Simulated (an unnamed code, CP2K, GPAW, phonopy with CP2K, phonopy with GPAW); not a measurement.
# ZrS2 (P-3m1): bases and programs for finite displacements, part 2 of 3

Wanted: supercells of ZrS2 (P-3m1) of one size, with several sources of forces.

unnamed code; DFT LDA, scalar-relativistic, plane waves, PAW (first level; the others are named where they enter).

So far. Step 4 (Relaxing the cell and atoms): Little changed from the start: no atom moved by 0.005 Å and no cell edge by 0.1 %. Step 5 (Tight relaxation): The pressure is down to 1.3e-4 GPa, small enough for phonons.

### 6. Reference phonons by linear response

Linear response needs no supercell and no finite shift, so it serves as the reference. The response to a field is asked too, for the Born charges and infrared strengths. Its interpolated bands hold the LO-TO term, so only solved modes are compared with the displaced cells.

input.yaml reads:

```yaml
crystal:
  lattice:
    - [3.5956445973, -2.8e-09, 0.0]
    - [-1.7978222962, 3.1139195657, 0.0]
    - [0.0, 0.0, 5.6525227379]
  atoms:
    - { symbol: Zr, position: [0.0, 0.0, 0.0] }
    - { symbol: S, position: [0.6666666667, 0.3333333333, 0.7432274146] }
    - { symbol: S, position: [0.3333333333, 0.6666666667, 0.2567725854] }
kpoints:
  mp_grid: { grid: [10, 10, 6] }
hamiltonian:
  xc: lda
scf:
  occupations: { method: fixed }
output:
  eigenvalues: true
phonons:
  method: dfpt
  qmesh: [2, 2, 2]
  temperatures: { t_max: 1000, t_step: 50 }
  qpath:
    path:
      - [[0.0, 0.0, 0.0], [0.5, 0.0, 0.0], [0.33333333, 0.33333333, 0.0], [0.0, 0.0, 0.0], [0.0, 0.0, 0.5], [0.5, 0.0, 0.5], [0.33333333, 0.33333333, 0.5], [0.0, 0.0, 0.5]]
      - [[0.5, 0.0, 0.5], [0.5, 0.0, 0.0]]
      - [[0.33333333, 0.33333333, 0.5], [0.33333333, 0.33333333, 0.0]]
    npoints: 12
```

Launch:

```
$ dft run input.yaml --threads 4 --pin off --max-ram 17408MiB --backend cpu --events-out ev --progress --plain --runs-dir out
```

Numbers of over 12 decimals in the logs are rounded to 6 here.

The log of the run:

```text
Warning: phonons: the dynamical matrix that this run interpolates holds no multipole term above the dipole-dipole one, and a site of this crystal is no centre of inversion, so its interpolated transverse optical and acoustic branches and sound speeds can stay off near Gamma, and the density of states and the thermodynamics with them. What a run solves at a wave vector of phonons.qpoints, Gamma apart, where the deck admits one, is free of this, and under fd what a larger phonons.supercell samples
[...]
Crystal: 3 atoms, lattice volume = 63.289 Å³
Basis set: ecut = 420 eV, 1231 PW (Γ), exchange–correlation on 50×50×80 points (8 copies of the dense FFT grid, shifted against one another)
Bands: 16, of which v1, the nominal top of the filled ones, is band 12 counted from 1 (11 counted from 0)
Symmetry: 12 space group operations
k-points: 72 of 600
[...]
SCF iter   1: F=—  HF=-5821.283660 eV  |F-HF|=—  |Δ(HF+E_count)|=         —  Δρ=6.65e-3  dr2=4.06e-2  ethr=1.77e-3  ⟨swp⟩=4.6  Hψ=5644  notcnv=0  defer=113
[...]
SCF iter   9: F=-5821.275790 eV  HF=-5821.275790 eV  |F-HF|=2.73e-12  |Δ(HF+E_count)|=  5.46e-12  Δρ=4.90e-8  dr2=1.66e-12  ethr=1.00e-12  ⟨swp⟩=6.0  Hψ=5616  notcnv=0
SCF 1 converged in 9 iterations: F = -5821.275790 eV  dr2 = 1.66e-12
[...]
k-points: 172 of 600 (irreducible under 2 space group operations, time reversal used)
[...]
SCF iter   3: F=-5821.275790 eV  HF=-5821.275790 eV  |F-HF|=5.46e-12  |Δ(HF+E_count)|=  4.55e-12  Δρ=8.21e-8  dr2=8.36e-12  ethr=1.00e-12  ⟨swp⟩=1.0  Hψ=6192  notcnv=0
SCF 2 converged in 3 iterations: F = -5821.275790 eV  dr2 = 8.36e-12
NSCF: frozen V_eff on 8 k-points
DFPT response loops at Γ: preconditioner auto → Resta (q_TF=auto, 2.321 Å⁻¹)  ε∞=11.3 (no band partly filled); β = 1.00, the filter's whole step (`scf.mixing.beta` (0.50) is not read by the response loops at its default; to damp them type it under 1.00, their step now; it binds the ground state too); Broyden in place of MSR1
── the response to a field inside a basis, on 12×12×8 k-points: an SCF that follows is theirs, and a resumed run solves both again ──
Bands: 13, of which v1, the nominal top of the filled ones, is band 12 counted from 1 (11 counted from 0)
k-points: 312 of 1152 (irreducible under 4 space group operations)
[...]
Eigensolver: Dense (312 Hₖ)
SCF iter   1: F=—  HF=-5821.274466 eV  |F-HF|=—  |Δ(HF+E_count)|=         —  Δρ=8.57e-5  dr2=2.39e-6  ethr=1.00e-1
[...]
SCF iter   3: F=-5821.274467 eV  HF=-5821.274467 eV  |F-HF|=5.60e-9  |Δ(HF+E_count)|=   1.11e-7  Δρ=1.27e-5  dr2=2.92e-8  ethr=1.21e-9
SCF 1 converged in 3 iterations: F = -5821.274467 eV  dr2 = 2.92e-8
[...]
DFPT response loops at q = (0, 0, 0) (fractional): preconditioner auto → Resta (q_TF=auto, 2.321 Å⁻¹)  ε∞=11.3 (no band partly filled); β = 1.00, the filter's whole step (`scf.mixing.beta` (0.50) is not read by the response loops at its default; to damp them type it under 1.00, their step now; it binds the ground state too); Broyden in place of MSR1
[...]
SCF converged after 9 iterations
Free energy (F): -5821.275790 eV
[...]
Internal energy: -5821.275790 eV  (E = F + TS)
E sigma→0 (E₀):  -5821.275790 eV
Fermi energy:    8.062708 eV
[...]
--- Band table (eV; the first three rows and the last of 72) ---
  k-point 0: bands = [... 8 lower, 4.9674, 7.8235, 7.8235, 8.0627, 9.3573, 9.3573, 10.0469, 12.7078]
  k-point 1: bands = [... 8 lower, 4.9833, 7.4941, 7.7639, 7.7639, 9.3424, 9.3424, 10.2618, 12.8509]
  k-point 2: bands = [... 8 lower, 5.0164, 6.4253, 7.6485, 7.6485, 9.3116, 9.3116, 10.4674, 13.1577]
  k-point 71: bands = [... 8 lower, 4.9123, 5.4503, 6.0360, 6.0978, 10.0748, 10.4275, 11.0081, 13.3010]
--- Phonons (Γ-DFPT): 4 representative perturbations + reference (Σ response iterations 12) ---
  ASR residual: 2.387e-5 → 0.000e0 eV/Å²; symmetrization residual: 3.564e-6 eV/Å²
  ASR residual per site (eV/Å²): 2.39e-5 2.11e-5 2.11e-5
  Γ frequencies (cm⁻¹): 0.00 0.00 0.00 164.75 164.75 255.18 255.18 320.93 326.17
  Unit cell's response to a homogeneous field: 3 representative field directions (Σ response iterations 15)
  ε∞ (high-frequency dielectric tensor):
       13.143989    -0.000000    -0.000000
       -0.000000    13.143989     0.000000
       -0.000000     0.000000     7.491100
  ε⁰ (static dielectric tensor): not given — the deck does not say what the cell's rigid motions are, and on a molecule in a box or a wire the rigid rotations would enter the sum over the modes at Γ. For a crystal or a slab, whose only rigid motions are the translations, set phonons.rigid_motions: translations.
  Born effective charges Z* (e; rows j = field, columns β = displacement):
    site 0:
         7.03689   -0.00000    0.00000
        -0.00000    7.03689   -0.00000
         0.00000   -0.00000    2.22876
    site 1:
        -3.51844    0.00000   -0.00000
         0.00000   -3.51844    0.00000
        -0.00000    0.00000   -1.11438
    site 2:
        -3.51844    0.00000    0.00000
         0.00000   -3.51844    0.00000
         0.00000    0.00000   -1.11438
  Z* charge neutrality: 5.261e-3 e pre-enforcement
  solved inside a basis spanned on the 10×10×6 k-mesh, on 12×12×8 k-points, its susceptibility summed on 18×18×10: ε∞ is read to err by 5.7e-2, Z* by 6.7e-2 e; Z* is corrected for what the basis lacks
  optical modes at Γ without the LO–TO term, one row a degenerate level:
      ω (cm⁻¹)  modes    IR ((D/Å)²/amu)
        164.75      2            60.6805
        255.18      2             0.0000
        320.93      1             0.0000
        326.17      1             3.0436
  optical modes at Γ + LO–TO along q̂ = [1.0000, 0.0000, 0.0000]:
      ω (cm⁻¹)  modes    IR ((D/Å)²/amu)
        164.75      1            30.3403
        255.18      2             0.0000
        320.93      1             0.0000
        323.93      1            30.3403
        326.17      1             3.0436
  optical modes at Γ + LO–TO along q̂ = [0.0000, 1.0000, 0.0000]:
      ω (cm⁻¹)  modes    IR ((D/Å)²/amu)
        164.75      1            30.3403
        255.18      2             0.0000
        320.93      1             0.0000
        323.93      1            30.3403
        326.17      1             3.0436
  optical modes at Γ + LO–TO along q̂ = [0.0000, 0.0000, 1.0000]:
      ω (cm⁻¹)  modes    IR ((D/Å)²/amu)
        164.75      2            60.6805
        255.18      2             0.0000
        320.93      1             0.0000
        346.53      1             3.0436
--- Phonons (arbitrary-q DFPT): 4 irreducible q on the 2×2×2 mesh ---
  q = [0.0000, 0.0000, 0.0000] (star 1, of the zone-centre solve; hermiticity 4.84e-7, symmetrization 3.55e-9): -0.00 0.00 0.00 164.75 164.75 255.18 255.18 320.93 326.17
  q = [0.0000, 0.0000, -0.5000] (star 1, 4 solved perturbations in 488 linear systems a pass and spin channel, the states on 172 of 600 k-point pairs; hermiticity 4.97e-7, symmetrization 6.15e-8): 32.11 32.11 65.28 170.87 170.87 253.16 253.16 315.15 347.94
  q = [0.0000, -0.5000, 0.0000] (star 3, 6 solved perturbations on 172 of 600 k-point pairs; hermiticity 3.35e-7, symmetrization 8.09e-9): 72.52 114.39 191.94 194.56 242.83 260.62 277.51 320.35 329.77
[...]
sum rule: each row above includes the acoustic sum rule's correction from the zone centre's row sums; it moved no ω² by more than (0.42 cm⁻¹)²
  mesh force constants: q→R imaginary residual 2.68e-17; ASR residual 2.387e-5 → 0.000e0 eV/Å²; symmetrization residual 4.441e-15 eV/Å²
  interpolated dispersion: 112 rows × 9 modes
  density of states and harmonic sums: on the 20×20×12 q-mesh, interpolated from the force constants of a 2×2×2 supercell (with the dipole–dipole term)
  largest difference from the sums on the solved wave vectors: F 2.74e-2 eV, S 5.98e-5 and C_V 3.20e-5 eV/K
  zero-point energy: 0.122185 eV/cell   skipped modes (ω ≤ 0): 3   left out of the sums: 6.94e-5 of the cell's modes: C_V's classical limit lies that fraction below 3 k_B per atom; for a crystal, a wire or a layer, F and S can be off by more, and a phonons.interpolated_qmesh denser along its periods is the remedy for the sampling
```

It took 2.4 min on 4 threads of Arm Neoverse V1, shared host; peak memory 1.3 GiB; 9.2 min of CPU time.

Numbers from this step:

| Quantity | Value |
| --- | --- |
| gap on the k-mesh | 0.4664 eV |
| sum-rule residual before enforcement | 2.39e-5 eV/Å² |
| miss of the charge sum rule | 0.005261 e |
| estimated error of the dielectric tensor | 0.05703 |
| estimated error of the Born charges | 0.06659 e |
| lowest frequency on the path | 0 cm⁻¹ |
| share of modes beyond 3i cm⁻¹ on the dense interpolated mesh | 0 |
| mean frequency | 219 cm⁻¹ |
| Debye temperature (second moment) | 435 K |
| logarithmic mean frequency | 197.5 cm⁻¹ |
| highest optical zone-centre mode (no LO-TO term) | 326.2 cm⁻¹ |
| lowest optical zone-centre mode | 164.8 cm⁻¹ |
| mean high-frequency dielectric constant | 11.26 |
| largest Born charge in size (third of the trace) | 5.434 e |

Frequencies (cm⁻¹) at each irreducible wavevector; negative means imaginary. Frequencies by wavevector:

| q (fractions) | star | mode 1 | mode 2 | mode 3 | mode 4 | mode 5 | mode 6 | mode 7 | mode 8 | mode 9 |
| --- | --- | --- | --- | --- | --- | --- | --- | --- | --- | --- |
| 0 0 0 | 1 | 0 | 0 | 0 | 164.8 | 164.8 | 255.2 | 255.2 | 320.9 | 326.2 |
| 0 0 -0.5 | 1 | 32.11 | 32.11 | 65.28 | 170.9 | 170.9 | 253.2 | 253.2 | 315.1 | 347.9 |
| 0 -0.5 0 | 3 | 72.52 | 114.4 | 191.9 | 194.6 | 242.8 | 260.6 | 277.5 | 320.4 | 329.8 |
| 0 -0.5 -0.5 | 3 | 70.25 | 113.3 | 186.6 | 195.3 | 244.1 | 259.1 | 280 | 320.5 | 322.6 |

No LO-TO term; unit eigenvectors of the mass-weighted matrix. The modes at Γ (shares of kinetic energy by element, %):

```
mode  frequency (cm⁻¹)  Zr %  S %
   1               0.0    59   41
   2               0.0    59   41
   3               0.0    59   41
   4             164.7    41   59
   5             164.7    41   59
   6             255.2     0  100
   7             255.2     0  100
   8             320.9     0  100
   9             326.2    41   59
```

Displacements in mode 4 (164.7 cm⁻¹), the largest set to 1:
```
Zr1  0.70  0.00  0.00
S2  -1.00  0.00  0.00
S3  -1.00  0.00  0.00
```

Displacements in mode 9 (326.2 cm⁻¹), the largest set to 1:
```
Zr1  0.00  0.00  0.70
S2   0.00  0.00 -1.00
S3   0.00  0.00 -1.00
```

Transverse modes. Lines of the infrared spectrum (strongest = 100):

```csv
position (cm⁻¹),label,"IR intensity ((D/Å)²/amu), degenerate modes summed, relative"
165,Eu,100
255,Eg,0.0
321,A1g,0.0
326,A2u,5.0
```

The lowest mode on the 2×2×2 mesh, acoustic ones at Γ apart, lies at 32 cm⁻¹.

### 7. The level's own cell, GPAW LDA

A level has its own equilibrium cell, which is sought here. Plane waves don't move with the atoms and converge with the cutoff; the PAW setups add fixed atomic parts.

This step: DFT LDA, scalar-relativistic, plane waves, GPAW PAW setups (GPAW 26.7.0).

relax.py reads:

```python
import os
import numpy as np
from ase.io import read, write
from gpaw import GPAW, PW, FermiDirac
from ase.constraints import FixSymmetry
from ase.optimize import BFGS
from ase.filters import FrechetCellFilter

def calculator(label):
    return GPAW(mode=PW(650), xc='LDA', kpts={'size': (9, 9, 6), 'gamma': True}, occupations=FermiDirac(0.01),
                convergence={'forces': 1e-4, 'density': 1e-7}, maxiter=200, txt=label + '.txt')

atoms = read('POSCAR')
atoms.set_constraint(FixSymmetry(atoms, symprec=1e-3))
atoms.calc = calculator('relax')
opt = BFGS(FrechetCellFilter(atoms), trajectory='relax.traj')
if not opt.run(fmax=0.002, steps=80):
    raise RuntimeError('relaxation not converged')
print('cell', atoms.cell.cellpar().round(4), 'volume per atom', round(atoms.get_volume() / len(atoms), 4))
```

POSCAR reads:

```
Zr S 
 1.0000000000000000
     3.5956445973263818   -0.0000000028432018   -0.0000000000000000
    -1.7978222962009061    3.1139195656865160    0.0000000000000000
    -0.0000000000000000    0.0000000000000000    5.6525227379274803
 Zr  S  
   1   2
Direct
  0.0000000000000000 -0.0000000000000000  0.0000000000000000
  0.6666666666666667  0.3333333333333333  0.7432274145740260
  0.3333333333333334  0.6666666666666666  0.2567725854259740
```

Launch:

```
$ mpirun -n 4 gpaw python relax.py
```

The log of the run:

```text
[clock times left out]
Step          Energy          fmax
BFGS:    0      -22.351239        0.063926
BFGS:    1      -22.351407        0.046149
BFGS:    2      -22.351527        0.009697
[...]
BFGS:    7      -22.351491        0.002597
BFGS:    8      -22.351489        0.000475
cell [  3.5902   3.5902   5.6411  90.      90.     120.    ] volume per atom 20.99
cell [  3.5902   3.5902   5.6411  90.      90.     120.    ] volume per atom 20.99
cell [  3.5902   3.5902   5.6411  90.      90.     120.    ] volume per atom 20.99
cell [  3.5902   3.5902   5.6411  90.      90.     120.    ] volume per atom 20.99
```

Relaxation path:

```csv
step,energy less that of the first step (eV),largest force (eV/Å),volume (Å³)
1,0.0000,0.0498,63.29
2,-0.0002,0.0307,63.23
3,-0.0003,0.0097,63.11
4,-0.0003,0.0094,63.10
5,-0.0003,0.0015,63.02
6,-0.0003,0.0011,63.02
7,-0.0003,0.0028,62.99
8,-0.0003,0.0022,62.98
9,-0.0003,0.0005,62.97
```

```
conventional cell, symmetrised  before  after  change
                         a (Å)   3.596  3.590  -0.2 %
                         b (Å)   3.596  3.590  -0.2 %
                         c (Å)   5.653  5.641  -0.2 %
              volume (Å³/atom)   21.10  20.99  -0.5 %
```

Final coordinates:

```
Zr S
1.0
     3.59022    0.00000    0.00000
    -1.79511    3.10922    0.00000
     0.00000    0.00000    5.64107
Zr S
1 2
Direct
  0.00000 0.00000 0.00000
  0.66667 0.33333 0.74304
  0.33333 0.66667 0.25696
```

Numbers from this step:

```yaml
volume_per_atom: 20.99 Å³
```

Its volume is 0.5 % below that of the first level. The cutoff is raised for this step, since the stress converges more slowly than the forces and a low one would shrink the cell.

### 8. Displaced cells, GPAW LDA (own cell)

Moving one atom of a 2×2×2 supercell by 0.02 Å and reading all forces gives a row of force constants; symmetry keeps the number of cells small.

forces.py reads:

```python
import os
import numpy as np
from ase.io import read, write
from gpaw import GPAW, PW, FermiDirac
from glob import glob
from ase.parallel import parprint, world

def calculator(label):
    return GPAW(mode=PW(500), xc='LDA', kpts={'size': (5, 5, 3), 'gamma': True}, occupations=FermiDirac(0.01),
                convergence={'forces': 1e-4, 'density': 1e-7}, maxiter=200, txt=label + '.txt')

forces = []
for name in sorted(glob('POSCAR-*')):
    atoms = read(name, format='vasp')
    atoms.calc = calculator(name.replace('POSCAR', 'disp'))
    forces.append(atoms.get_forces())
    parprint(name, 'energy', round(atoms.get_potential_energy(), 6), 'eV  largest force', round(float(abs(forces[-1]).max()), 5), 'eV/A', flush=True)
if world.rank == 0:
    np.save('forces.npy', np.array(forces))
```

POSCAR reads:

```
Zr S 
 1.0000000000000000
     3.5902196122601451    0.0000000000000000    0.0000000000000000
    -1.7951098061300725    3.1092213893824034    0.0000000000000000
     0.0000000000000000    0.0000000000000000    5.6410685000000003
 Zr  S  
   1   2
Direct
  0.0000000000000000  0.0000000000000000  0.0000000000000000
  0.6666666666666666  0.3333333333333333  0.7430404000000000
  0.3333333333333333  0.6666666666666666  0.2569596000000000
```

displace.py reads:

```python
import phonopy
from phonopy.interface.calculator import read_crystal_structure, write_supercells_with_displacements

cell, info = read_crystal_structure('POSCAR', interface_mode='vasp')
ph = phonopy.Phonopy(cell, supercell_matrix=[2, 2, 2], primitive_matrix='P')
ph.generate_displacements(distance=0.02)
write_supercells_with_displacements('vasp', ph.supercell, ph.supercells_with_displacements)
ph.save('phonopy_disp.yaml')
print(len(ph.supercells_with_displacements), 'displaced supercells of', len(ph.supercell), 'atoms')
```

Launch:

```
$ python displace.py
$ mpirun -n 4 gpaw python forces.py
```

The log of the run:

```text
POSCAR-001 energy -178.604774 eV  largest force 0.13945 eV/A
POSCAR-002 energy -178.604829 eV  largest force 0.16019 eV/A
POSCAR-003 energy -178.60487 eV  largest force 0.15646 eV/A
```

The largest force components lie between 0.14 and 0.16 eV/Å.

(Continued in part 3 of 3.)

[Host names and launcher messages were left out of these logs when they were recorded.]

[Logs are printed without paths, hosts, clocks, repeated set-up lines and the standing remarks that a program may print on its own settings, such as how far it seeks lower states.]

[Hosts, paths, dates, database ids (printed as entryN), source tags and the programs' standing remarks are cut or masked in the printed files.]
